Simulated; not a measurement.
# Collinear magnetic orders of MnS (Rambergite) in P6_3mc, not its usual structure

Wanted: the moments of MnS (Rambergite) in P6_3mc, not its usual structure and the energy of each order that was tried.

Program: an electronic-structure code. Level of theory: PBEsol with U = 4 eV on Mn d; plane-wave spin-polarised DFT, collinear, PAW, self-consistent single point; PAW set soft_1. Results are calculated unless marked as measured.

Most raw output is cut from this account.

The database entry behind the starting cell differs from later determinations by our own check (about 0.3 % short against later determinations), so it need not match the best structure at ambient conditions.

In doubt: warnings of the run leave room for a lower electronic state (step 2), so energies may not be the lowest and differences between runs may mislead.

## Step 1: Set-up

Symmetry: P6_3mc, No. 186, hexagonal system. The conventional cell has a = 3.976 Å, b = 3.976 Å, c = 6.432 Å, α = 90.00°, β = 90.00°, γ = 120.00°. Nearest to Mn lie 4 S at 2.41 to 2.48 Å. Nearest to S lie 4 Mn at 2.41 to 2.48 Å. Farther neighbours and most contacts between anions are not listed.

## Step 2: Run 1 (ferro ++)

The density is converged from the given moments; the state reached depends on that start.

All moments start parallel, the simplest order.

The input, input.yaml:

```yaml
crystal:
  lattice:
    - [3.976, 0.0, 0.0]
    - [-1.988, 3.4433170054, 0.0]
    - [0.0, 0.0, 6.432]
  atoms:
    - { symbol: Mn, position: [0.3333333333, 0.6666666667, 0.0], spin: 4.5 }
    - { symbol: Mn, position: [0.6666666667, 0.3333333333, 0.5], spin: 4.5 }
    - { symbol: S, position: [0.3333333333, 0.6666666667, 0.385] }
    - { symbol: S, position: [0.6666666667, 0.3333333333, 0.885] }
magnetization:
  spin_polarized: true
kpoints:
  mp_grid: { grid: [8, 8, 4] }
hamiltonian:
  xc: pbesol
  hubbard:
    sites: [{ species: Mn, l: d, u_eff: 4.0 }]
    projectors: ortho-atomic
  pseudopotentials: { kind: paw, paw: { folder: soft_1 }, xc_functional: pbe }
scf:
  occupations: { method: fermi_dirac, width: 0.05 }
checkpoint:
  write: ground.run
  compress: false
  write_wavefunctions: false
  write_every: 100000
```

On the command line:

```bash
$ dft run input.yaml --threads 4 --pin off --max-ram 8192MiB --backend cpu --events-out ev --progress --plain --runs-dir out
```

It took 2.7 s on 4 threads of AMD EPYC 9R14 (Zen 4), shared host; peak memory 0.52 GiB; 9.5 s of CPU time.

Site moment by atom:

```
atom  site moment (μB)
 Mn1              4.33
 Mn2              4.33
  S3              0.05
  S4              0.05
```

The run ends ferromagnetic, with moments up to 4.33 μB.

## Step 3: Run 2 (antiferro +−)

Now an order with opposed moments, at the same cutoff and smearing.

The shells start from the occupation matrices of the lowest run so far, in the hope that the orders share one orbital state.

The input, input.yaml:

```yaml
crystal:
  lattice:
    - [3.976, 0.0, 0.0]
    - [-1.988, 3.4433170054, 0.0]
    - [0.0, 0.0, 6.432]
  atoms:
    - { symbol: Mn, position: [0.3333333333, 0.6666666667, 0.0], spin: 4.5 }
    - { symbol: Mn, position: [0.6666666667, 0.3333333333, 0.5], spin: -4.5 }
    - { symbol: S, position: [0.3333333333, 0.6666666667, 0.385] }
    - { symbol: S, position: [0.6666666667, 0.3333333333, 0.885] }
magnetization:
  spin_polarized: true
kpoints:
  mp_grid: { grid: [8, 8, 4] }
hamiltonian:
  xc: pbesol
  hubbard:
    occupation_matrices:
      a0_more:
        matrix:
          - [0.9931, 0.0, 0.0, 0.0, 0.0]
          - [0.0, 0.9953, 0.0, 0.0, 0.0017]
          - [0.0, 0.0, 0.9953, 0.0017, 0.0]
          - [0.0, 0.0, 0.0017, 0.9935, 0.0]
          - [0.0, 0.0017, 0.0, 0.0, 0.9935]
      a0_less:
        matrix:
          - [0.0754, 0.0, 0.0, 0.0, 0.0]
          - [0.0, 0.0384, 0.0, 0.0, -0.022]
          - [0.0, 0.0, 0.0384, -0.022, 0.0]
          - [0.0, 0.0, -0.022, 0.0619, 0.0]
          - [0.0, -0.022, 0.0, 0.0, 0.0619]
      a1_more:
        matrix:
          - [0.9931, 0.0, 0.0, 0.0, 0.0]
          - [0.0, 0.9953, 0.0, 0.0, -0.0017]
          - [0.0, 0.0, 0.9953, -0.0017, 0.0]
          - [0.0, 0.0, -0.0017, 0.9935, 0.0]
          - [0.0, -0.0017, 0.0, 0.0, 0.9935]
      a1_less:
        matrix:
          - [0.0754, 0.0, 0.0, 0.0, 0.0]
          - [0.0, 0.0384, 0.0, 0.0, 0.022]
          - [0.0, 0.0, 0.0384, 0.022, 0.0]
          - [0.0, 0.0, 0.022, 0.0619, 0.0]
          - [0.0, 0.022, 0.0, 0.0, 0.0619]
    sites:
      - { site: 0, l: d, u_eff: 4.0, starting_ns: [{ spin: up, occupation_matrix: a0_more }, { spin: down, occupation_matrix: a0_less }] }
      - { site: 1, l: d, u_eff: 4.0, starting_ns: [{ spin: up, occupation_matrix: a1_less }, { spin: down, occupation_matrix: a1_more }] }
    projectors: ortho-atomic
  pseudopotentials: { kind: paw, paw: { folder: soft_1 }, xc_functional: pbe }
scf:
  occupations: { method: fermi_dirac, width: 0.05 }
  lower_state_search: "off"
checkpoint:
  write: ground.run
  compress: false
  write_wavefunctions: false
  write_every: 100000
output:
  write_density: true
  write_potential: true
  elf: true
  volumetric_format: npy
```

Run time: 3.5 s. Hardware: 4 threads; peak memory 0.56 GiB.

Site moment by atom:

```
atom  site moment (μB)
 Mn1              4.29
 Mn2             -4.29
  S3             -0.02
  S4              0.02
```

The run ends antiferromagnetic, with moments up to 4.29 μB, 26.7 meV an atom below the first run in free energy.

Spin density in the ac plane at fractional y = 0.333, with atoms of Mn and S within 0.2 Å of it.

Ten even steps from '_' (-8.0 e/Å³) to '@' (0.1 e/Å³), each cell a mean:
```
@@@@@@@@@@@@@@@@@@@@@@@@@@@@
@@@@@@@@@@@@@@@@@@@@@@@@@@@@
@@@@@@@@@@@@@@@@@@@@@@@@@@@@
@@@@@@@@@@@@@@@@@@@@@@@@@@@@
@@@@@@@@@@@@@@@@@@@@@@@@@@@@
@@@@@@@@@@@@@@@@@@@@@@@@@@@@
@@@@@@@@@@@@@@@@@@@@@@@@@@@@
@@@@@@@@@@@@@@@@@@@@@@@@@@@@
@@@@@@@@@@@@@@@@%%%%%%@@@@@@
@@@@@@@@@@@@@@%%##++**%%@@@@
@@@@@@@@@@@@@@%%==__::##@@@@
@@@@@@@@@@@@@@%%++::==##@@@@
@@@@@@@@@@@@@@@@%%##%%@@@@@@
@@@@@@@@@@@@@@@@@@@@@@@@@@@@
@@@@@@@@@@@@@@@@@@@@@@@@@@@@
@@@@@@@@@@@@@@@@@@@@@@@@@@@@
@@@@@@@@@@@@@@@@@@@@@@@@@@@@
@@@@@@@@@@@@@@@@@@@@@@@@@@@@
@@@@@@@@@@@@@@@@@@@@@@@@@@@@
@@@@@@@@@@@@@@@@@@@@@@@@@@@@
@@@@@@@@@@@@@@@@@@@@@@@@@@@@
@@@@@@@@@@@@@@@@@@@@@@@@@@@@
```
Columns run along a (4.0 Å), rows up along c (6.4 Å). Atoms in or near the plane, at fractional coordinates: Mn at (0.67, 0.50), S at (0.67, 0.88).

Valence density in the ac plane at fractional y = 0.333, with atoms of Mn and S within 0.2 Å of it. It is the smooth field of the valence electrons, not physical close to the nuclei.

Ten steps, logarithmic in the rise over the least value, from '_' (0 e/Å³) to '@' (25 e/Å³), each cell a mean:
```
..______....::----------::..
..______....::----::::----::
..________..::----..::----::
__________..::----------::..
____________..::------::::..
____________....::::::::..__
______________..........____
______________....::::..____
____________..::==++++--..__
____________..==##%%##++::..
..________..::**%%@@@@##--..
............::++%%@@%%**--..
..............--++****==::..
................::----::....
..........__________________
____________________________
____________________________
____________________________
____________________________
____________________________
____________..............__
__________....::::::::::....
```
Columns run along a (4.0 Å), rows up along c (6.4 Å). Atoms in or near the plane, at fractional coordinates: Mn at (0.67, 0.50), S at (0.67, 0.88).

ELF in the ac plane at fractional y = 0.333, with atoms of Mn and S within 0.2 Å of it. It is the smooth field of the valence electrons, not physical close to the nuclei.

Ten even steps from '0' (0.03) to '9' (0.86), each cell a mean:
```
31112699756998
41113798402798
52114898201699
52014799634898
31002689999997
20001468999975
00000134444432
00000111111111
11111112444311
23332114676521
35664225798631
47775214787521
68887412455312
68887421233113
67776421111123
56665321111113
24443210000001
12221000000000
01110001111100
11111123455421
11111357888864
21112479999986
```
Columns run along a (4.0 Å), rows up along c (6.4 Å). Atoms in or near the plane, at fractional coordinates: Mn at (0.67, 0.50), S at (0.67, 0.88).

## Step 4: Order 3, typed as antiferro q=(0,0,1/2) +−+−

Wavevectors q are in fractions of the reciprocal vectors of the first cell as typed.

The shells start from the occupation matrices of the lowest run so far, in the hope that the orders share one orbital state.

The cell is doubled to 8 atoms to hold this order.

The input, input.yaml:

```yaml
crystal:
  lattice:
    - [3.976, 0.0, 0.0]
    - [-1.988, 3.4433170054, 0.0]
    - [0.0, 0.0, 12.864]
  atoms:
    - { symbol: Mn, position: [0.3333333333, 0.6666666667, 0.0], spin: 4.5 }
    - { symbol: Mn, position: [0.3333333333, 0.6666666667, 0.5], spin: -4.5 }
    - { symbol: Mn, position: [0.6666666667, 0.3333333333, 0.25], spin: 4.5 }
    - { symbol: Mn, position: [0.6666666667, 0.3333333333, 0.75], spin: -4.5 }
    - { symbol: S, position: [0.3333333333, 0.6666666667, 0.1925] }
    - { symbol: S, position: [0.3333333333, 0.6666666667, 0.6925] }
    - { symbol: S, position: [0.6666666667, 0.3333333333, 0.4425] }
    - { symbol: S, position: [0.6666666667, 0.3333333333, 0.9425] }
magnetization:
  spin_polarized: true
kpoints:
  mp_grid: { grid: [8, 8, 2] }
hamiltonian:
  xc: pbesol
  hubbard:
    occupation_matrices:
      a0_more:
        matrix:
          - [0.9909, 0.0, 0.0, 0.0, 0.0]
          - [0.0, 0.9946, 0.0, 0.0, 0.0019]
          - [0.0, 0.0, 0.9946, 0.0019, 0.0]
          - [0.0, 0.0, 0.0019, 0.9928, 0.0]
          - [0.0, 0.0019, 0.0, 0.0, 0.9928]
      a0_less:
        matrix:
          - [0.0864, 0.0, 0.0, 0.0, 0.0]
          - [0.0, 0.0444, 0.0, 0.0, -0.0225]
          - [0.0, 0.0, 0.0444, -0.0225, 0.0]
          - [0.0, 0.0, -0.0225, 0.0651, 0.0]
          - [0.0, -0.0225, 0.0, 0.0, 0.0651]
      a1_more:
        matrix:
          - [0.9909, 0.0, 0.0, 0.0, 0.0]
          - [0.0, 0.9946, 0.0, 0.0, -0.0019]
          - [0.0, 0.0, 0.9946, -0.0019, 0.0]
          - [0.0, 0.0, -0.0019, 0.9928, 0.0]
          - [0.0, -0.0019, 0.0, 0.0, 0.9928]
      a1_less:
        matrix:
          - [0.0864, 0.0, 0.0, 0.0, 0.0]
          - [0.0, 0.0444, 0.0, 0.0, 0.0225]
          - [0.0, 0.0, 0.0444, 0.0225, 0.0]
          - [0.0, 0.0, 0.0225, 0.0651, 0.0]
          - [0.0, 0.0225, 0.0, 0.0, 0.0651]
    sites:
      - { site: 0, l: d, u_eff: 4.0, starting_ns: [{ spin: up, occupation_matrix: a0_more }, { spin: down, occupation_matrix: a0_less }] }
      - { site: 1, l: d, u_eff: 4.0, starting_ns: [{ spin: up, occupation_matrix: a0_less }, { spin: down, occupation_matrix: a0_more }] }
      - { site: 2, l: d, u_eff: 4.0, starting_ns: [{ spin: up, occupation_matrix: a1_more }, { spin: down, occupation_matrix: a1_less }] }
      - { site: 3, l: d, u_eff: 4.0, starting_ns: [{ spin: up, occupation_matrix: a1_less }, { spin: down, occupation_matrix: a1_more }] }
    projectors: ortho-atomic
  pseudopotentials: { kind: paw, paw: { folder: soft_1 }, xc_functional: pbe }
scf:
  occupations: { method: fermi_dirac, width: 0.05 }
  lower_state_search: "off"
checkpoint:
  write: ground.run
  compress: false
  write_wavefunctions: false
  write_every: 100000
```

Elapsed: 4.4 s, on 4 threads; peak memory 0.79 GiB; 16 s of CPU time.

Site moment by atom:

```
atom  site moment (μB)
 Mn1              4.31
 Mn2             -4.31
 Mn3              4.31
 Mn4             -4.31
  S5              0.03
  S6             -0.03
  S7             -0.02
  S8              0.02
```

The run ends antiferromagnetic, with moments up to 4.31 μB, 14.8 meV an atom below the first run in free energy.

## Step 5: Order 4, typed as antiferro q=(0,1/2,1/2) +−+−

A self-consistent run from these starting moments shows which magnetic state they lead to.

To compare like with like, the orbital state of the lowest run so far is carried over.

This order needs a doubled cell of 8 atoms.

This run holds the same structure in another cell (b 3.976 → 7.952 Å, c 12.864 → 7.562 Å, α 90.0 → 58.3°, β 90.0 → 105.2°).

input.yaml, the sections that differ from step 4:

```yaml
crystal:
  lattice:
    - [3.976, 0.0, 0.0]
    - [-3.976, 6.8866340108, 0.0]
    - [-1.988, 3.4433170054, 6.432]
  atoms:
    - { symbol: Mn, position: [0.3333333333, 0.3333333334, 0.0], spin: 4.5 }
    - { symbol: Mn, position: [0.3333333333, 0.8333333333, 0.0], spin: -4.5 }
    - { symbol: Mn, position: [0.6666666667, 0.9166666666, 0.5], spin: 4.5 }
    - { symbol: Mn, position: [0.6666666667, 0.4166666666, 0.5], spin: -4.5 }
    - { symbol: S, position: [0.3333333333, 0.1408333333, 0.385] }
    - { symbol: S, position: [0.3333333333, 0.6408333333, 0.385] }
    - { symbol: S, position: [0.6666666667, 0.7241666666, 0.885] }
    - { symbol: S, position: [0.6666666667, 0.2241666666, 0.885] }
kpoints:
  mp_grid: { grid: [8, 8, 8] }
# magnetization, hamiltonian, scf, checkpoint: as in step 4
```

Run time: 43 s. Hardware: 4 threads; peak memory 2.7 GiB.

The run ends antiferromagnetic, with moments up to 4.27 μB, 39.7 meV an atom below the first run in free energy.

## Step 6: Run 5 (antiferro q=(0,1/2,0) +−+−)

The shells start from the occupation matrices of the lowest run so far, in the hope that the orders share one orbital state.

This order needs a doubled cell of 8 atoms.

This run holds the same structure in another cell (c 7.562 → 6.432 Å, α 58.3 → 90.0°, β 105.2 → 90.0°).

The input, input.yaml:

```yaml
crystal:
  lattice:
    - [3.976, 0.0, 0.0]
    - [-3.976, 6.8866340108, 0.0]
    - [0.0, 0.0, 6.432]
  atoms:
    - { symbol: Mn, position: [0.3333333333, 0.3333333334, 0.0], spin: 4.5 }
    - { symbol: Mn, position: [0.3333333333, 0.8333333333, 0.0], spin: -4.5 }
    - { symbol: Mn, position: [0.6666666667, 0.1666666666, 0.5], spin: 4.5 }
    - { symbol: Mn, position: [0.6666666667, 0.6666666666, 0.5], spin: -4.5 }
    - { symbol: S, position: [0.3333333333, 0.3333333334, 0.385] }
    - { symbol: S, position: [0.3333333333, 0.8333333333, 0.385] }
    - { symbol: S, position: [0.6666666667, 0.1666666666, 0.885] }
    - { symbol: S, position: [0.6666666667, 0.6666666666, 0.885] }
magnetization:
  spin_polarized: true
kpoints:
  mp_grid: { grid: [8, 4, 4] }
hamiltonian:
  xc: pbesol
  hubbard:
    occupation_matrices:
      a0_more:
        matrix:
          - [0.9915, 0.0, -0.0003, 0.0004, 0.0]
          - [0.0, 0.9947, 0.0, 0.0, 0.002]
          - [-0.0003, 0.0, 0.9941, 0.0029, 0.0]
          - [0.0004, 0.0, 0.0029, 0.9912, 0.0]
          - [0.0, 0.002, 0.0, 0.0, 0.992]
      a0_less:
        matrix:
          - [0.0828, 0.0, 0.0012, -0.0013, 0.0]
          - [0.0, 0.0439, 0.0, 0.0, -0.0221]
          - [0.0012, 0.0, 0.0457, -0.0266, 0.0]
          - [-0.0013, 0.0, -0.0266, 0.0739, 0.0]
          - [0.0, -0.0221, 0.0, 0.0, 0.0715]
      a1_more:
        matrix:
          - [0.9915, 0.0, -0.0002, -0.0004, 0.0]
          - [0.0, 0.9944, 0.0, 0.0, -0.0022]
          - [-0.0002, 0.0, 0.9941, -0.0028, 0.0]
          - [-0.0004, 0.0, -0.0028, 0.9912, 0.0]
          - [0.0, -0.0022, 0.0, 0.0, 0.9923]
      a1_less:
        matrix:
          - [0.0835, 0.0, 0.0004, 0.0024, 0.0]
          - [0.0, 0.045, 0.0, 0.0, 0.0225]
          - [0.0004, 0.0, 0.0467, 0.0268, 0.0]
          - [0.0024, 0.0, 0.0268, 0.0736, 0.0]
          - [0.0, 0.0225, 0.0, 0.0, 0.0694]
    sites:
      - { site: 0, l: d, u_eff: 4.0, starting_ns: [{ spin: up, occupation_matrix: a0_more }, { spin: down, occupation_matrix: a0_less }] }
      - { site: 1, l: d, u_eff: 4.0, starting_ns: [{ spin: up, occupation_matrix: a0_less }, { spin: down, occupation_matrix: a0_more }] }
      - { site: 2, l: d, u_eff: 4.0, starting_ns: [{ spin: up, occupation_matrix: a1_more }, { spin: down, occupation_matrix: a1_less }] }
      - { site: 3, l: d, u_eff: 4.0, starting_ns: [{ spin: up, occupation_matrix: a1_less }, { spin: down, occupation_matrix: a1_more }] }
    projectors: ortho-atomic
  pseudopotentials: { kind: paw, paw: { folder: soft_1 }, xc_functional: pbe }
scf:
  occupations: { method: fermi_dirac, width: 0.05 }
  lower_state_search: "off"
checkpoint:
  write: ground.run
  compress: false
  write_wavefunctions: false
  write_every: 100000
```

Run time: 15 s. Hardware: 4 threads; peak memory 1.2 GiB.

The run ends antiferromagnetic, with moments up to 4.28 μB, 34.9 meV an atom below the first run in free energy.

## Step 7: Run 6 (antiferro +−)

An open shell under U can end in several orbital states, so this order is run again from the occupation matrices of the lowest run so far.

The input, input.yaml:

```yaml
crystal:
  lattice:
    - [3.976, 0.0, 0.0]
    - [-1.988, 3.4433170054, 0.0]
    - [0.0, 0.0, 6.432]
  atoms:
    - { symbol: Mn, position: [0.3333333333, 0.6666666667, 0.0], spin: 4.5 }
    - { symbol: Mn, position: [0.6666666667, 0.3333333333, 0.5], spin: -4.5 }
    - { symbol: S, position: [0.3333333333, 0.6666666667, 0.385] }
    - { symbol: S, position: [0.6666666667, 0.3333333333, 0.885] }
magnetization:
  spin_polarized: true
kpoints:
  mp_grid: { grid: [8, 8, 4] }
hamiltonian:
  xc: pbesol
  hubbard:
    occupation_matrices:
      a0_more:
        matrix:
          - [0.9915, 0.0, -0.0003, 0.0004, 0.0]
          - [0.0, 0.9947, 0.0, 0.0, 0.002]
          - [-0.0003, 0.0, 0.9941, 0.0029, 0.0]
          - [0.0004, 0.0, 0.0029, 0.9912, 0.0]
          - [0.0, 0.002, 0.0, 0.0, 0.992]
      a0_less:
        matrix:
          - [0.0828, 0.0, 0.0012, -0.0013, 0.0]
          - [0.0, 0.0439, 0.0, 0.0, -0.0221]
          - [0.0012, 0.0, 0.0457, -0.0266, 0.0]
          - [-0.0013, 0.0, -0.0266, 0.0739, 0.0]
          - [0.0, -0.0221, 0.0, 0.0, 0.0715]
      a1_more:
        matrix:
          - [0.9915, 0.0, -0.0002, -0.0004, 0.0]
          - [0.0, 0.9944, 0.0, 0.0, -0.0022]
          - [-0.0002, 0.0, 0.9941, -0.0028, 0.0]
          - [-0.0004, 0.0, -0.0028, 0.9912, 0.0]
          - [0.0, -0.0022, 0.0, 0.0, 0.9923]
      a1_less:
        matrix:
          - [0.0835, 0.0, 0.0004, 0.0024, 0.0]
          - [0.0, 0.045, 0.0, 0.0, 0.0225]
          - [0.0004, 0.0, 0.0467, 0.0268, 0.0]
          - [0.0024, 0.0, 0.0268, 0.0736, 0.0]
          - [0.0, 0.0225, 0.0, 0.0, 0.0694]
    sites:
      - { site: 0, l: d, u_eff: 4.0, starting_ns: [{ spin: up, occupation_matrix: a0_more }, { spin: down, occupation_matrix: a0_less }] }
      - { site: 1, l: d, u_eff: 4.0, starting_ns: [{ spin: up, occupation_matrix: a1_less }, { spin: down, occupation_matrix: a1_more }] }
    projectors: ortho-atomic
  pseudopotentials: { kind: paw, paw: { folder: soft_1 }, xc_functional: pbe }
scf:
  occupations: { method: fermi_dirac, width: 0.05 }
  lower_state_search: "off"
checkpoint:
  write: ground.run
  compress: false
  write_wavefunctions: false
  write_every: 100000
```

It took 8 s on 4 threads; peak memory 0.72 GiB.

The run ends antiferromagnetic, with moments up to 4.29 μB, 26.7 meV an atom below the first run in free energy.

It ends on the same state as the earlier run of this order.

(Part 1 of 2 ends here.)

[Logs and program files are shortened in this print: banners, set-up blocks, solver, clock and traceback lines can be left out without a mark of their own.]

[Logs are printed without paths, hosts, clocks, repeated set-up lines and the standing remarks that a program may print on its own settings, such as how far it seeks lower states.]

[Hosts, paths, dates, database ids (printed as entryN), source tags and the programs' standing remarks are cut or masked in the printed files.]

[Where a cell is said to come from a database of computed structures, the database is the Materials Project.]
